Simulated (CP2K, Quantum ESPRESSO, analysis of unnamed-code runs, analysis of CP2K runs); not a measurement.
# LiCl (Fm-3m):H_i (8-fold void), a ladder of methods on one cell (CP2K), part 2 of 2

Question: at which Fermi levels does H_i (8-fold void) in LiCl (Fm-3m) change its charge, and how much of the answer depends on the basis and the functional? The model is a cell of 64 host atoms with 1 H put in.

CP2K 2026.2; CP2K Gaussian and plane waves DFT, PBEsol, SR-DZVP basis, GTH potentials; charged supercells in a uniform background, point-charge correction with alignment at far sites; the defect is named by its starting site, which the atom put in leaves on relaxing, at some charges or all; energies and band edges count from a defect-free reference that was run again at each level.

So far. Step 2 (Band edges): The gap at this level is 6.21 eV.

## Step 3: Relaxing each charge state (continued)

Level of this step: CP2K Gaussian and plane waves DFT, PBEsol, SR-DZVP basis, GTH potentials; relaxation of all atoms of a defect supercell (CP2K).

Relaxation path:

| step | energy less that of the first step (eV) |
| --- | --- |
| 0 | 0.0000 |
| 1 | -0.2800 |
| 2 | -0.3881 |
| 3 | -0.3991 |
| 4 | -0.4102 |

The atoms that moved most (Å):

| atom | dx | dy | dz | length |
| --- | --- | --- | --- | --- |
| Cl31 | -0.117 | 0.143 | 0.098 | 0.209 |
| Cl53 | 0.142 | 0.071 | -0.128 | 0.204 |
| Cl46 | 0.113 | -0.117 | 0.049 | 0.170 |
| Cl8 | -0.123 | -0.074 | -0.084 | 0.166 |
| Cl24 | 0.038 | -0.071 | 0.004 | 0.081 |
| Cl21 | 0.061 | -0.041 | -0.027 | 0.078 |
| Cl62 | 0.003 | -0.056 | -0.046 | 0.073 |
| Cl38 | 0.014 | 0.038 | 0.059 | 0.071 |

Neighbours of H65 at the end:

| atom | distance (Å) |
| --- | --- |
| Li19 | 2.164 |
| Li57 | 2.201 |
| Li34 | 2.203 |
| Li12 | 2.240 |
| Cl53 | 2.360 |
| Cl46 | 2.386 |
| Cl8 | 2.389 |
| Cl31 | 2.395 |

Energies on the run's own zero. States near gap, by row:

| spin | k | band | energy (eV) | filled by count |
| --- | --- | --- | --- | --- |
| up | 0 | 157 | 0.4469 | 1 |
| up | 0 | 158 | 0.6999 | 1 |
| up | 0 | 159 | 0.7007 | 1 |
| up | 0 | 160 | 0.7017 | 1 |
| up | 0 | 161 | 2.875 | 1 |
| up | 0 | 162 | 6.998 | 0 |
| up | 0 | 163 | 7.768 | 0 |
| up | 0 | 164 | 7.769 | 0 |
| up | 0 | 165 | 7.77 | 0 |
| down | 0 | 156 | 0.4511 | 1 |
| down | 0 | 157 | 0.4517 | 1 |
| down | 0 | 158 | 0.7076 | 1 |
| down | 0 | 159 | 0.7085 | 1 |
| down | 0 | 160 | 0.7096 | 1 |
| down | 0 | 161 | 4.735 | 0 |
| down | 0 | 162 | 7.029 | 0 |
| down | 0 | 163 | 7.777 | 0 |
| down | 0 | 164 | 7.778 | 0 |

The states that were run, at the zone centre alone, on 1 thread of Arm Neoverse V2, shared host:

| charge | moment (μB) | outcome | structures computed | largest displacement of a host atom from its site (Å) | lowest empty less highest filled level (eV) |
| --- | --- | --- | --- | --- | --- |
| −1 | 0 | converged | 8 | 0.44 | 4.17 |
| 0 | 1 | converged | 5 | 0.20 | 1.86 |
| +1 | 0 | converged | 16 | 0.40 | 5.87 |

Against the host's sites the lattice moves most at charge −1 (0.44 Å); the smallest move among the states is 0.20 Å.

At charge +1 the atom put in ends 1.21 Å from where it was put, so the defect's name tells the start alone.

## Step 4: Corrections and levels

A charged cell interacts with its images and the background. The point-charge term, screened by the static dielectric constant, takes that out, and the potential far from the defect is aligned with the host's. Chemical potentials: Cl (Cl2 molecule), H (H2 molecule) and Li (bcc), run alike.

By state, in eV; the first energy still holds the atoms taken out or put in:

| charge | moment (μB) | energy over the host, electrons at the valence top | point-charge term | potential shift at far sites | its spread | correction |
| --- | --- | --- | --- | --- | --- | --- |
| −1 | 0 | -9.792 | 0.171 | 0.018 | 0.023 | 0.153 |
| 0 | 1 | -12.460 | 0.000 | - | - | 0.000 |
| +1 | 0 | -16.721 | 0.171 | 0.048 | 0.043 | 0.220 |

Potentials at atomic sites for charge −1, some of the atoms; distances and the model charge refer to the site on which the defect was built:

| atom | distance from that site (Å) | potential less the host's (eV) | point-charge model (eV) |
| --- | --- | --- | --- |
| Li19 | 1.759 | 0.390 | 0.363 |
| Cl46 | 2.626 | 0.083 | 0.141 |
| Cl37 | 4.187 | 0.036 | -0.004 |
| Cl15 | 4.196 | 0.045 | -0.005 |
| Li49 | 4.294 | -0.050 | -0.009 |
| Li51 | 4.301 | -0.050 | -0.009 |
| Li18 | 5.523 | -0.065 | -0.058 |
| Li60 | 5.532 | -0.065 | -0.058 |
| Cl32 | 5.607 | -0.021 | -0.059 |
| Cl54 | 5.613 | -0.013 | -0.059 |
| Cl22 | 6.601 | -0.041 | -0.084 |

Over the charge states the far sites scatter by a standard deviation of up to 0.04 eV about the model once its mean shift is taken off, which is the uncertainty of the alignment.

Limit set by the element alone; other compounds of these elements are not counted. Chemical potentials from the elements' reference states: Cl 0.00 eV, Li -3.84 eV, H 0.00 eV. Formation energies (Cl-rich), with the Fermi level at the valence top and at the conduction bottom (gap 6.21 eV):

| charge | at valence top (eV) | at conduction bottom (eV) | correction included (eV) |
| --- | --- | --- | --- |
| +1 | -0.98 | 5.23 | 0.22 |
| 0 | 3.07 | 3.07 | 0.00 |
| −1 | 5.89 | -0.32 | 0.15 |

| Fermi level (eV) | lowest formation energy (eV) |
| --- | --- |
| 0.00 | -0.98 |
| 0.56 | -0.41 |
| 1.13 | 0.15 |
| 1.69 | 0.72 |
| 2.26 | 1.28 |
| 2.82 | 1.84 |
| 3.39 | 2.41 |
| 3.95 | 1.93 |
| 4.52 | 1.37 |
| 5.08 | 0.81 |
| 5.64 | 0.24 |
| 6.21 | -0.32 |

Limit set by the element alone; other compounds of these elements are not counted. Chemical potentials from the elements' reference states: Li 0.00 eV, Cl -3.84 eV, H 0.00 eV. Formation energies (Li-rich), with the Fermi level at the valence top and at the conduction bottom (gap 6.21 eV):

| charge | at valence top (eV) | at conduction bottom (eV) | correction included (eV) |
| --- | --- | --- | --- |
| +1 | -0.98 | 5.23 | 0.22 |
| 0 | 3.07 | 3.07 | 0.00 |
| −1 | 5.89 | -0.32 | 0.15 |

Fermi level (eV), lowest formation energy (eV) and a bar from the least value:
```
     0.00      -0.98 
     0.56      -0.41 #####
     1.13       0.15 ##########
     1.69       0.72 ###############
     2.26       1.28 ####################
     2.82       1.84 #########################
     3.39       2.41 ##############################
     3.95       1.93 ##########################
     4.52       1.37 #####################
     5.08       0.81 ################
     5.64       0.24 ###########
     6.21      -0.32 ######
```

So at this level: (+1/0) at 4.04 eV (4.26 without the correction) and (0/−1) at 2.82 eV (2.67 without the correction), in a gap of 6.21 eV. Charge 0 is not the lowest at any Fermi level, so the levels next to it are not crossed: the charge changes at (+1/−1), 3.43 eV. At the zone centre alone a defect band is sampled at one point, which in cells of this size can move these levels by tenths of an eV or more.

## Step 5: CP2K, HSE06, UZH-DZVP, ADMM, Γ

PBEsol makes the gap too small and spreads bound carriers. HSE06 mixes in exact exchange, which the auxiliary density matrix method (ADMM) makes affordable here, with the basis and potentials made for hybrids (UZH-DZVP); a short PBE run supplies the starting orbitals and screens the integrals. The structures are kept, so only the electrons respond.

Contents of defect.inp:

```
&GLOBAL
  PROJECT defect
  RUN_TYPE ENERGY
  PRINT_LEVEL LOW
&END GLOBAL
&FORCE_EVAL
  METHOD QS
  &DFT
    BASIS_SET_FILE_NAME BASIS_MOLOPT_UZH
    BASIS_SET_FILE_NAME BASIS_ADMM_UZH
    POTENTIAL_FILE_NAME POTENTIAL_UZH
    CHARGE 1
    &AUXILIARY_DENSITY_MATRIX_METHOD
      ADMM_TYPE ADMM2
      EXCH_CORRECTION_FUNC PBEX
    &END AUXILIARY_DENSITY_MATRIX_METHOD
    WFN_RESTART_FILE_NAME start-RESTART.wfn
    &MGRID
      CUTOFF 500
      REL_CUTOFF 45
      NGRIDS 5
    &END MGRID
    &QS
      METHOD GPW
      MIN_PAIR_LIST_RADIUS -1
      EPS_DEFAULT 1.0E-10
    &END QS
    &SCF
      SCF_GUESS RESTART
      EPS_SCF 1.0E-6
      MAX_SCF 16
      &OT ON
        MINIMIZER DIIS
        PRECONDITIONER FULL_SINGLE_INVERSE
        ENERGY_GAP 0.001
      &END OT
      &OUTER_SCF ON
        EPS_SCF 1.0E-6
        MAX_SCF 12
      &END OUTER_SCF
    &END SCF
    &XC
      &XC_FUNCTIONAL
        &HYB_GGA_XC_HSE06
        &END HYB_GGA_XC_HSE06
      &END XC_FUNCTIONAL
      &HF
        FRACTION 0.25
        &SCREENING
          EPS_SCHWARZ 1.0E-6
          SCREEN_ON_INITIAL_P T
        &END SCREENING
        &MEMORY
          MAX_MEMORY 1265
        &END MEMORY
        &INTERACTION_POTENTIAL
          POTENTIAL_TYPE SHORTRANGE
          OMEGA 0.11
        &END INTERACTION_POTENTIAL
      &END HF
    &END XC
    &PRINT
      &MULLIKEN ON
        &EACH
          QS_SCF 0
          GEO_OPT 0
          CELL_OPT 0
          MD 0
        &END EACH
        ADD_LAST NUMERIC
      &END MULLIKEN
      &MO_CUBES ON
        NHOMO 8
        NLUMO 5
        WRITE_CUBE F
        &EACH
          QS_SCF 0
          GEO_OPT 0
          CELL_OPT 0
          MD 0
        &END EACH
        ADD_LAST NUMERIC
      &END MO_CUBES
      &E_DENSITY_CUBE ON
        STRIDE 2 2 2
        &EACH
          QS_SCF 0
          GEO_OPT 0
          CELL_OPT 0
          MD 0
        &END EACH
        ADD_LAST NUMERIC
      &END E_DENSITY_CUBE
      &V_HARTREE_CUBE ON
        STRIDE 2 2 2
        &EACH
          QS_SCF 0
          GEO_OPT 0
          CELL_OPT 0
          MD 0
        &END EACH
        ADD_LAST NUMERIC
      &END V_HARTREE_CUBE
    &END PRINT
  &END DFT
  &SUBSYS
    &CELL
      A 10.1684892000 0.0000000000 0.0000000000
      B 0.0000000000 10.1684892000 0.0000000000
      C 0.0000000000 0.0000000000 10.1684892000
      PERIODIC XYZ
    &END CELL
    &COORD
      Li  -0.0096760000 -0.0163890000 -0.0091550000
      Li  -0.0108500000 2.4812850000 2.5405130000
[... 5 atom lines left out ...]
      Cl  2.5343450000 2.5389910000 2.5218690000
[... 3 atom lines left out ...]
      Li  2.5654220000 2.4225950000 5.0674120000
[... 18 atom lines left out ...]
      Cl  2.7414930000 5.0739180000 4.8860950000
[... 14 atom lines left out ...]
      Cl  5.1010900000 2.5530260000 5.0872400000
[... 6 atom lines left out ...]
      Cl  4.9516530000 5.0570260000 2.6832270000
[... 11 atom lines left out ...]
      H   3.8648760000 5.0610060000 3.7687700000
    &END COORD
    &KIND Li
      BASIS_SET DZVP-MOLOPT-PBE0-GTH-q3
      POTENTIAL GTH-PBE0-q3
      BASIS_SET AUX_FIT admm-dz-q3
    &END KIND
    &KIND Cl
      BASIS_SET DZVP-MOLOPT-PBE0-GTH-q7
      POTENTIAL GTH-PBE0-q7
      BASIS_SET AUX_FIT admm-dz-q7
    &END KIND
    &KIND H
      BASIS_SET DZVP-MOLOPT-PBE0-GTH-q1
      POTENTIAL GTH-PBE0-q1
      BASIS_SET AUX_FIT admm-dz-q1
    &END KIND
    &PRINT
      &ATOMIC_COORDINATES ON
      &END ATOMIC_COORDINATES
      &CELL ON
      &END CELL
    &END PRINT
  &END SUBSYS
  &PRINT
    &FORCES ON
    &END FORCES
  &END PRINT
&END FORCE_EVAL
```

Contents of start.inp:

```
&GLOBAL
  PROJECT start
  RUN_TYPE ENERGY
  PRINT_LEVEL LOW
&END GLOBAL
&FORCE_EVAL
  METHOD QS
  &DFT
    BASIS_SET_FILE_NAME BASIS_MOLOPT_UZH
    BASIS_SET_FILE_NAME BASIS_ADMM_UZH
    POTENTIAL_FILE_NAME POTENTIAL_UZH
    CHARGE 1
    &MGRID
      CUTOFF 500
      REL_CUTOFF 45
      NGRIDS 5
    &END MGRID
    &QS
      METHOD GPW
      EPS_DEFAULT 1.0E-10
    &END QS
    &SCF
      SCF_GUESS ATOMIC
      EPS_SCF 1.0E-4
      MAX_SCF 16
      &OT ON
        MINIMIZER DIIS
        PRECONDITIONER FULL_ALL
        ENERGY_GAP 0.001
      &END OT
      &OUTER_SCF ON
        EPS_SCF 1.0E-4
        MAX_SCF 12
      &END OUTER_SCF
    &END SCF
    &XC
      &XC_FUNCTIONAL PBE
      &END XC_FUNCTIONAL
    &END XC
    &PRINT
      &MULLIKEN ON
        &EACH
          QS_SCF 0
          GEO_OPT 0
          CELL_OPT 0
          MD 0
        &END EACH
        ADD_LAST NUMERIC
      &END MULLIKEN
      &MO_CUBES ON
        NHOMO 8
        NLUMO 5
        WRITE_CUBE F
        &EACH
          QS_SCF 0
          GEO_OPT 0
          CELL_OPT 0
          MD 0
        &END EACH
        ADD_LAST NUMERIC
      &END MO_CUBES
    &END PRINT
  &END DFT
  &SUBSYS
    &CELL
      A 10.1684892000 0.0000000000 0.0000000000
      B 0.0000000000 10.1684892000 0.0000000000
      C 0.0000000000 0.0000000000 10.1684892000
      PERIODIC XYZ
    &END CELL
    &COORD
      Li  -0.0096760000 -0.0163890000 -0.0091550000
      Li  -0.0108500000 2.4812850000 2.5405130000
[... 5 atom lines left out ...]
      Cl  2.5343450000 2.5389910000 2.5218690000
[... 3 atom lines left out ...]
      Li  2.5654220000 2.4225950000 5.0674120000
[... 18 atom lines left out ...]
      Cl  2.7414930000 5.0739180000 4.8860950000
[... 14 atom lines left out ...]
      Cl  5.1010900000 2.5530260000 5.0872400000
[... 6 atom lines left out ...]
      Cl  4.9516530000 5.0570260000 2.6832270000
[... 11 atom lines left out ...]
      H   3.8648760000 5.0610060000 3.7687700000
    &END COORD
    &KIND Li
      BASIS_SET DZVP-MOLOPT-PBE0-GTH-q3
      POTENTIAL GTH-PBE0-q3
    &END KIND
    &KIND Cl
      BASIS_SET DZVP-MOLOPT-PBE0-GTH-q7
      POTENTIAL GTH-PBE0-q7
    &END KIND
    &KIND H
      BASIS_SET DZVP-MOLOPT-PBE0-GTH-q1
      POTENTIAL GTH-PBE0-q1
    &END KIND
    &PRINT
      &ATOMIC_COORDINATES ON
      &END ATOMIC_COORDINATES
      &CELL ON
      &END CELL
    &END PRINT
  &END SUBSYS
  &PRINT
    &FORCES ON
    &END FORCES
  &END PRINT
&END FORCE_EVAL
```

The run is started by

```
$ OMP_NUM_THREADS=1 cp2k.psmp -i start.inp -o start.out
$ OMP_NUM_THREADS=1 cp2k.psmp -i defect.inp -o defect.out
```

Numbers of over 12 decimals in the logs are rounded to 6 here.

The program printed:

```text
CP2K| version string:                                       CP2K version 2026.2
 CP2K| Input file name                                                defect.inp

[...]
GLOBAL| Basis set file name                                    BASIS_MOLOPT_UZH
 GLOBAL| Potential file name                                       POTENTIAL_UZH
[...]
GLOBAL| Project name                                                     defect
 GLOBAL| Run type                                                         ENERGY
[...]
GLOBAL| Total number of message passing processes                             1
 GLOBAL| Number of threads for this process                                    1
[...]
CELL| Volume [angstrom^3]:                                          1051.403201
 CELL| Vector a [angstrom]:      10.168     0.000     0.000   |a| =    10.168489
 CELL| Vector b [angstrom]:       0.000    10.168     0.000   |b| =    10.168489
 CELL| Vector c [angstrom]:       0.000     0.000    10.168   |c| =    10.168489
 CELL| Angle (b,c), alpha [degree]:                                    90.000000
 CELL| Angle (a,c), beta  [degree]:                                    90.000000
 CELL| Angle (a,b), gamma [degree]:                                    90.000000
 CELL| Numerically orthorhombic:                                             YES
 CELL| Periodicity                                                           XYZ

[...]
TOTAL NUMBERS AND MAXIMUM NUMBERS

  Total number of            - Atomic kinds:                                   3
                             - Atoms:                                         65
                             - Shell sets:                                    65
[...]
Hartree-Fock Exchange energy:                               -31.590162

  Total energy:                                              -723.906171

  outer SCF iter =    1 RMS gradient =   0.85E-06 energy =       -723.9061708696
  outer SCF loop converged in   1 iterations or   10 steps

 The electron density is written in Cube    file format to the file:

 defect-ELECTRON_DENSITY-1_0.cube

 !-----------------------------------------------------------------------------!
                     Mulliken Population Analysis

 #  Atom  Element  Kind  Atomic population                           Net charge
       1     Li       1          2.357923                              0.642077
       2     Li       1          2.368066                              0.631934
       3     Li       1          2.362644                              0.637356
[...]
64     Cl       2          7.619233                             -0.619233
      65     H        3          0.879526                              0.120474
 # Total charge                            320.000000                  1.000000

 !-----------------------------------------------------------------------------!

  Eigenvalues of the occupied subspace spin            1
 ---------------------------------------------
      -1.72261249     -1.72223116     -1.71807231     -1.71788741
      -1.71781124     -1.71774154     -1.71497690     -1.71489058
      -1.71379910     -1.71366390     -1.71363021     -1.71358969
[...]
-0.01845465     -0.01144926     -0.01110385     -0.01066332
 Fermi Energy [eV] :   -0.290164

  Using OT eigensolver for additional unoccupied orbitals spin            1
  Lowest Eigenvalues of the unoccupied subspace spin            1
 -----------------------------------------------------
 OT| Eigensolver reached convergence in 107 iterations
       0.25459117      0.28102462      0.30829535      0.31100934
       0.31108115

 HOMO - LUMO gap [eV] :    7.217942

 ENERGY| Total FORCE_EVAL ( QS ) energy [hartree]           -723.906171
```

By state, in eV; the first energy still holds the atoms taken out or put in:

| charge | moment (μB) | energy over the host, electrons at the valence top | point-charge term | potential shift at far sites | its spread | correction |
| --- | --- | --- | --- | --- | --- | --- |
| −1 | 0 | -9.218 | 0.171 | 0.019 | 0.024 | 0.152 |
| 0 | 1 | -12.797 | 0.000 | - | - | 0.000 |
| +1 | 0 | -17.484 | 0.171 | 0.050 | 0.043 | 0.222 |

Against the first level the gap goes from 6.21 to 7.77 eV, and the level that moves most, (0/−1), from 2.82 to 3.73 eV; counted from the conduction bottom it moves by 0.65 eV, so it follows the conduction band more closely, by this count alone (no common zero is set between the two levels of method). Charge 0 is not the lowest at any Fermi level, so the levels next to it are not crossed: the charge changes at (+1/−1), 4.10 eV.

## Step 6: Side by side

Gap and levels in eV, each above its own valence top:

| level of method | gap | (+1/0) | (0/−1) | runs |
| --- | --- | --- | --- | --- |
| CP2K, PBEsol, SR-DZVP, Γ | 6.21 | 4.04 | 2.82 | relaxations |
| CP2K, HSE06, UZH-DZVP, ADMM, Γ | 7.77 | 4.47 | 3.73 | single points |

Formation energies in eV with the Fermi level at the valence top and the elements as references, each run at its own level:

| level of method | +1 | 0 | −1 |
| --- | --- | --- | --- |
| CP2K, PBEsol, SR-DZVP, Γ | -0.98 | 3.07 | 5.89 |
| CP2K, HSE06, UZH-DZVP, ADMM, Γ | -1.38 | 3.08 | 6.82 |

## Step 7: Results

```yaml
gap_of_the_host_cp2k_pbesol: 6.21 eV
gap_with_hse06: 7.77 eV
level_plus_1_minus_1_cp2k_pbesol_sr_dzvp_gamma: 3.43 eV above the valence top
level_plus_1_minus_1_cp2k_hse06_uzh_dzvp_admm_gamma: 4.10 eV above the valence top
```

What this shows: At the level trusted most (CP2K, HSE06, UZH-DZVP, ADMM, Γ) the charge changes at 4.10 eV (+1/−1) above the valence top, in a gap of 7.77 eV. HSE06, with its own basis and potentials, opens the gap by 1.56 eV, and the levels move by 0.42 to 0.91 eV against the valence top (levels between neighbouring charges, crossed or not); a relaxation under the hybrid, not done here, would move them further. CP2K warns that the screened exchange reaches further than half the cell and that total energies may suffer; neither this nor the small auxiliary basis was tested against a larger cell or plane waves, so the hybrid's gap and levels are rough. The formation energy turns negative for some Fermi levels (Cl-rich), which would push the Fermi level away from there. The formation energy turns negative for some Fermi levels (Li-rich), which would push the Fermi level away from there. Only the charges −1, 0 and +1 were placed; others may be stable too. With its standard share of exact exchange, a screened hybrid still makes the gap of so wide-gap an insulator too small, which bears on the distance of the levels from both edges. Keep in mind: sampling at the zone centre alone can move energies of charged and open-shell states by tenths of an eV or more in cells of this size; where a gas molecule sets a chemical potential or the host's formation energy, its binding is uncorrected.

[Logs are printed without paths, hosts, clocks, repeated set-up lines and the standing remarks that a program may print on its own settings, such as how far it seeks lower states.]

[Hosts, paths, dates, database ids (printed as entryN), source tags and the programs' standing remarks are cut or masked in the printed files.]

[For some hosts the program warned that the k-mesh of the response run may be too coarse for force constants and the static dielectric constant; such warnings are not shown here.]

[Charge tables in the logs are Mulliken or Hirshfeld populations, whose sizes and signs can differ; where basis functions stand at a vacancy, SIESTA counts their charge against the missing atom's valence.]

[In relaxation paths of CP2K, step 0 can be the structure after the first move, since the trajectory file begins there, and the last row can be the final structure solved once more.]

[This study's Quantum ESPRESSO runs used version 7.5.]
